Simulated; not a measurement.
**KF (Fm-3m): H_i (bond centre, by F), q = +1**

Aim: the structure, spin and electronic states of H_i (bond centre, by F) in KF (Fm-3m) with charge +1. The model is a cell of 54 host atoms with 1 H put in.

Method: plane-wave PAW DFT, PBEsol and HSE06; relaxation and single points of a defect supercell at fixed charge in a uniform background.

This is a report of a sequence of runs, with most program output left out.

### 1. Set-up

The cell holds 55 atoms: 27 K, 27 F and 1 H. Its edges and angles: a = 11.262 Å, b = 11.262 Å, c = 11.262 Å, α = 60.0°, β = 60.0°, γ = 60.0°. It derives from KF (space group Fm-3m). Nearest the centre at fractional (0.417, 0.583, 0.583): H55 at 0.00 Å, F28 at 1.33 Å, K35 at 1.33 Å, K29 at 2.97 Å, K33 at 2.97 Å, K47 at 2.97 Å, K51 at 2.97 Å, F16 at 2.97 Å. The cell carries charge +1.

Coordinates:

```xyz
55
Lattice="0.0000 7.9632 7.9632 7.9632 0.0000 7.9632 7.9632 7.9632 0.0000" Properties=species:S:1:pos:R:3 pbc="T T T"
K     0.0000    0.0000    0.0000
F     2.6544    2.6544    2.6544
K     2.6544    2.6544    0.0000
F     5.3088    5.3088    2.6544
K     5.3088    5.3088    0.0000
F     7.9632    7.9632    2.6544
K     2.6544    0.0000    2.6544
F     5.3088    2.6544    5.3088
K     5.3088    2.6544    2.6544
F     7.9632    5.3088    5.3088
K     7.9632    5.3088    2.6544
F    10.6177    7.9632    5.3088
K     5.3088    0.0000    5.3088
F     7.9632    2.6544    7.9632
K     7.9632    2.6544    5.3088
F    10.6177    5.3088    7.9632
K    10.6177    5.3088    5.3088
F    13.2721    7.9632    7.9632
K     0.0000    2.6544    2.6544
F     2.6544    5.3088    5.3088
K     2.6544    5.3088    2.6544
F     5.3088    7.9632    5.3088
K     5.3088    7.9632    2.6544
F     7.9632   10.6177    5.3088
K     2.6544    2.6544    5.3088
F     5.3088    5.3088    7.9632
K     5.3088    5.3088    5.3088
F     7.9632    7.9632    7.9632
K     7.9632    7.9632    5.3088
F    10.6177   10.6177    7.9632
K     5.3088    2.6544    7.9632
F     7.9632    5.3088   10.6177
K     7.9632    5.3088    7.9632
F    10.6177    7.9632   10.6177
K    10.6177    7.9632    7.9632
F    13.2721   10.6177   10.6177
K     0.0000    5.3088    5.3088
F     2.6544    7.9632    7.9632
K     2.6544    7.9632    5.3088
F     5.3088   10.6177    7.9632
K     5.3088   10.6177    5.3088
F     7.9632   13.2721    7.9632
K     2.6544    5.3088    7.9632
F     5.3088    7.9632   10.6177
K     5.3088    7.9632    7.9632
F     7.9632   10.6177   10.6177
K     7.9632   10.6177    7.9632
F    10.6177   13.2721   10.6177
K     5.3088    5.3088   10.6177
F     7.9632    7.9632   13.2721
K     7.9632    7.9632   10.6177
F    10.6177   10.6177   13.2721
K    10.6177   10.6177   10.6177
F    13.2721   13.2721   13.2721
H     9.2904    7.9632    7.9632
```

Known beforehand: the electronic dielectric constant, 2.02, and the static one, 6.21, from a response run on this crystal (DFPT, PBEsol) at that run's own cell.

The cell's shortest repeat is 11.3 Å.

### 2. Relaxing the atoms, PBEsol

Each atom starts 0.05 Å or so off its site in a random direction: a symmetric start keeps its symmetry, and would miss off-centre moves and Jahn–Teller distortions. Forces are taken at one point at (¼, ¼, ¼). The cell holds 1 electron fewer than the neutral one, with a uniform background that keeps it neutral on the whole.

qp1.relax/input.yaml reads:

```yaml
crystal:
  lattice:
    - [0.0, 2.6544134, 2.6544134]
    - [2.6544134, 0.0, 2.6544134]
    - [2.6544134, 2.6544134, 0.0]
  atoms:
    - { symbol: K, position: [0.0, 0.0, 0.0] }
    - { symbol: F, position: [0.5, 0.5, 0.5] }
  supercell: [3, 3, 3]
  defects:
    - { interstitial: { symbol: H, position: [0.416667, 0.583333, 0.583333] } }
total_charge: 1
basis:
  ecutwfc: 420
  xc_grid: 2
hamiltonian:
  xc: pbesol
  pseudopotentials: { kind: paw, paw: { folder: soft_1 }, xc_functional: pbe }
kpoints:
  mp_grid: { grid: [1, 1, 1], shift: [0.25, 0.25, 0.25] }
scf:
  occupations: { method: fixed }
  max_iter: 100
output:
  forces: true
  charged_corrections:
    epsilon: 2.02
    static_epsilon: 6.21
    defect_position: [0.416667, 0.583333, 0.583333]
relax:
  f_tol: 0.02
  max_steps: 60
  random_displacement: { amplitude: 0.05, seed: 2666 }
checkpoint:
  write: "../qp1.relax.run"
  compress: false
  write_wavefunctions: true
  write_every: 100000
```

Started as:

```bash
$ dft run input.yaml --threads 4 --pin off --max-ram 14131MiB --backend cpu --events-out ev --progress --plain --runs-dir out
```

Wall time 2.3 min (4 threads of Arm Neoverse V2, shared host); peak memory 1.8 GiB.

The steps of the relaxation:

```
step  energy less that of the first step (eV)  largest force component (eV/Å)
   1                                   0.0000                          9.3504
   2                                  -2.0638                          7.0904
   3                                  -3.0063                          3.9884
   4                                  -3.3085                          4.8204
   5                                  -3.5249                          0.6917
   6                                  -3.5450                          0.1768
   7                                  -3.5825                          0.5080
   8                                  -3.6282                          1.3241
   9                                  -3.7720                          1.2421
  10                                  -4.0694                          0.7997
  11                                  -4.4150                          0.9555
  12                                  -4.5990                          0.6576
  13                                  -4.6032                          0.3225
  14                                  -4.6319                          0.0151
  15                                  -4.6319                          0.0158
```

The atoms that moved most (Å, from the sites as typed, ahead of the random displacement, the mean shift of all atoms taken out):

```
atom      dx     dy      dz  length
 H55  -0.012  0.000  -1.293   1.293
 F12  -0.523  0.000   0.545   0.755
 F28   0.501  0.000  -0.478   0.692
 K35   0.342  0.001   0.365   0.500
 K29  -0.343  0.000  -0.319   0.468
 F34  -0.013  0.000   0.149   0.150
 F22  -0.126  0.000   0.037   0.132
 F18   0.126  0.000   0.009   0.126
```

The largest force component ends at 0.0158 eV/Å, within the tolerance of 0.02 eV/Å. The energy fell by 4.63 eV, counted from the randomly displaced start.

Neighbours of H55 at the end:

```
atom  distance (Å)
 F28         1.152
 F12         1.154
 K29         2.361
 K35         2.361
 K33         3.237
 K47         3.237
 K17         3.250
 K25         3.251
 F10         3.254
 F24         3.255
 F16         3.256
 F30         3.257
```

Among the atoms that came to bonding distance: F12–H55 1.15 Å (from 2.97).

### 3. Relaxing the atoms, HSE06

A change of functional changes the forces, most of all where a carrier localises, so the structure is relaxed again under HSE06.

The sampling is now the zone centre alone.

qp1.hrelax/input.yaml reads:

```yaml
crystal:
  checkpoint: "../qp1.relax.run"
  host: checkpoint
total_charge: 1
basis:
  ecutwfc: 420
  xc_grid: 2
hamiltonian:
  xc: hse06
  pseudopotentials: { kind: paw, paw: { folder: soft_1 } }
kpoints:
  mp_grid: { grid: [1, 1, 1] }
scf:
  occupations: { method: fixed }
  max_iter: 100
output:
  forces: true
  charged_corrections:
    epsilon: 2.02
    static_epsilon: 6.21
    defect_position: [0.416667, 0.583333, 0.583333]
relax:
  f_tol: 0.03
  max_steps: 40
  escape_saddle: false
checkpoint:
  read: "../qp1.relax.run"
  write: "../qp1.hrelax.run"
  compress: false
  write_wavefunctions: true
  write_every: 100000
```

Run time: 4.5 min. Hardware: 4 threads; peak memory 2.1 GiB; 17 min of CPU time.

The steps of the relaxation:

```
step  energy less that of the first step (eV)  largest force component (eV/Å)
   1                                   0.0000                          0.2552
   2                                  -0.0040                          0.0971
   3                                  -0.0070                          0.0235
```

The atoms that moved most (Å):

```
atom      dx     dy      dz  length
  K7   0.002  0.000   0.027   0.027
 K13  -0.026  0.000  -0.002   0.026
 F28   0.019  0.000  -0.017   0.026
 K51  -0.004  0.000  -0.020   0.021
 K45   0.019  0.000   0.004   0.020
 F38   0.009  0.000   0.014   0.017
 F50  -0.013  0.000  -0.010   0.016
 K39  -0.010  0.000   0.010   0.014
```

The largest force component ends at 0.0235 eV/Å, within the tolerance of 0.03 eV/Å. The energy fell by 0.01 eV.

Neighbours of H55 at the end:

```
atom  distance (Å)
 F28         1.139
 F12         1.140
 K35         2.372
 K29         2.373
 K33         3.241
 K47         3.241
 K17         3.243
 K25         3.243
 F30         3.252
 F10         3.252
 F16         3.253
 F24         3.253
```

### 4. Levels and charges at this geometry

The energy is taken again at one point at (¼, ¼, ¼), on the same structure. This run also reports how far each state near the gap is spread.

The sampling is now one point at (¼, ¼, ¼).

qp1.hybq/input.yaml reads:

```yaml
crystal:
  checkpoint: "../qp1.hrelax.run"
  host: checkpoint
total_charge: 1
basis:
  ecutwfc: 420
  xc_grid: 2
hamiltonian:
  xc: hse06
  pseudopotentials: { kind: paw, paw: { folder: soft_1 } }
kpoints:
  mp_grid: { grid: [1, 1, 1], shift: [0.25, 0.25, 0.25] }
scf:
  occupations: { method: fixed }
  max_iter: 100
output:
  forces: true
  charged_corrections:
    epsilon: 2.02
    static_epsilon: 6.21
    defect_position: [0.416667, 0.583333, 0.583333]
  eigenvalues: true
  eigenstates: { localisation: true }
  populations: true
checkpoint:
  read: "../qp1.hrelax.run"
  write: "../qp1.hybq.run"
  compress: false
  write_wavefunctions: false
  write_every: 100000
```

The job ended after 4.5 min (4 threads; peak memory 2.6 GiB; 17 min of CPU time).

Under HSE06 at one point at (¼, ¼, ¼) the largest force component on this structure is 0.02 eV/Å.

From eigenstates.tsv, first k-point; energies on the run's zero. The participation number counts the atoms that a state is spread over, of 55; bands count from 0.

```
spin  band  energy (eV)  occupation  participation  largest share on  share
both   210        0.031        2.00           15.8               F36   0.13
both   211        0.043        2.00            9.6               F36   0.20
both   212        0.054        2.00           19.4               F36   0.08
both   213        0.073        2.00           17.7               F20   0.08
both   214        0.073        2.00           19.0               F36   0.10
both   215        0.091        2.00           17.6               F52   0.08
both   216        8.391        0.00           47.3               F12   0.04
both   217        9.694        0.00           44.7               F12   0.04
both   218        9.870        0.00           18.6               F28   0.10
both   219       10.353        0.00           41.9                K5   0.04
both   220       10.537        0.00           49.3               K29   0.03
```

Under HSE06 at one point at (¼, ¼, ¼), the highest filled state is spread over 18 of 55 atoms, and the lowest empty one, 8.30 eV above it, is spread over 47 of 55 atoms.

Valence electrons by atom (Löwdin), nearest atoms first, with the excess over far atoms of the same element, which can also hold differences between inequivalent host sites (the log counts sites from 0):

```
atom  distance from the centre (Å)  electrons  excess
 F28                          0.94      7.604  -0.199
 H55                          1.29      0.565       -
 K35                          1.72      8.116  -0.009
 F12                          2.25      7.605  -0.198
 F30                          2.94      7.803   0.000
 F16                          2.96      7.803   0.000
 K47                          2.97      8.124  -0.001
 K33                          2.99      8.124  -0.001
```

From the caveats of place-levels on the HSE06 run of this state at one point at (¼, ¼, ¼), each cut to its opening words:

- charge +1: how wide its charge is, is not read beside other atoms or cores, and a band state would take no correction
- charge +1: its alignment with the host at atomic sites is doubtful: the cell is too small to show whether the defect's potential has decayed: take a larger one
- charge +1: the far atoms show a dipole or second moment of the defect's charge, for which the correction takes or leaves out 0.285 eV: further moments aren't read, and [...]

### 5. Results

| Property | Result |
| --- | --- |
| charge | +1 |
| total moment | none, the run has no spin polarisation |
| energy gained in the first finished relaxation of this state as set up | 4.63 eV, from the start as set up |
| largest displacement from the places given at the start (HSE06) | 1.32 Å, counted against the far atoms |
| neighbours of H55 (HSE06) | F 1.14, F 1.14, K 2.37, K 2.37, K 3.24, K 3.24, K 3.24, K 3.24, F 3.25, F 3.25, F 3.25, F 3.25 Å |
| correction by place-levels, image charge and alignment (HSE06) | 0.36 eV |
| highest filled state at the first k-point | spread over 18 of 55 atoms |
| lowest empty state at the first k-point | 8.30 eV above it, spread over 47 of 55 atoms |

**Reading.** At charge +1 the cell relaxes by 4.63 eV from its start (a figure that depends in part on that start) in its first finished relaxation; after the last one (HSE06) atoms stand up to 1.32 Å from the places given at the start; at the first k-point the highest filled state is spread over 18 of 55 atoms and the lowest empty one lies 8.30 eV above it. place-levels (HSE06) holds charge +1 at 0 μB, and puts (+1/0) at 6.53 eV (no change of the lowest state) above the valence top, with a gap of 8.29 eV. The energy fell by 4.632 eV from the randomly displaced start; against the sites as typed, H55 ends farthest off, by 1.29 Å, once the mean shift is taken out. H55 ends 1.28 Å from where it was put, so the defect's name tells the start alone. Under HSE06, first to last step the energy falls by 0.007 eV; the largest move, 0.027 Å, is that of K7. Keep in mind: one k-point off the zone centre stands for the whole zone.

[Logs are printed without paths, hosts, clocks, repeated set-up lines and the standing remarks that a program may print on its own settings, such as how far it seeks lower states.]

[Hosts, paths, dates, database ids (printed as entryN), source tags and the programs' standing remarks are cut or masked in the printed files.]

[A defect's name tells the site on which it was built; relaxed atoms can leave that site.]

[For some hosts the program warned that the k-mesh of the response run may be too coarse for force constants and the static dielectric constant; such warnings are not shown here.]
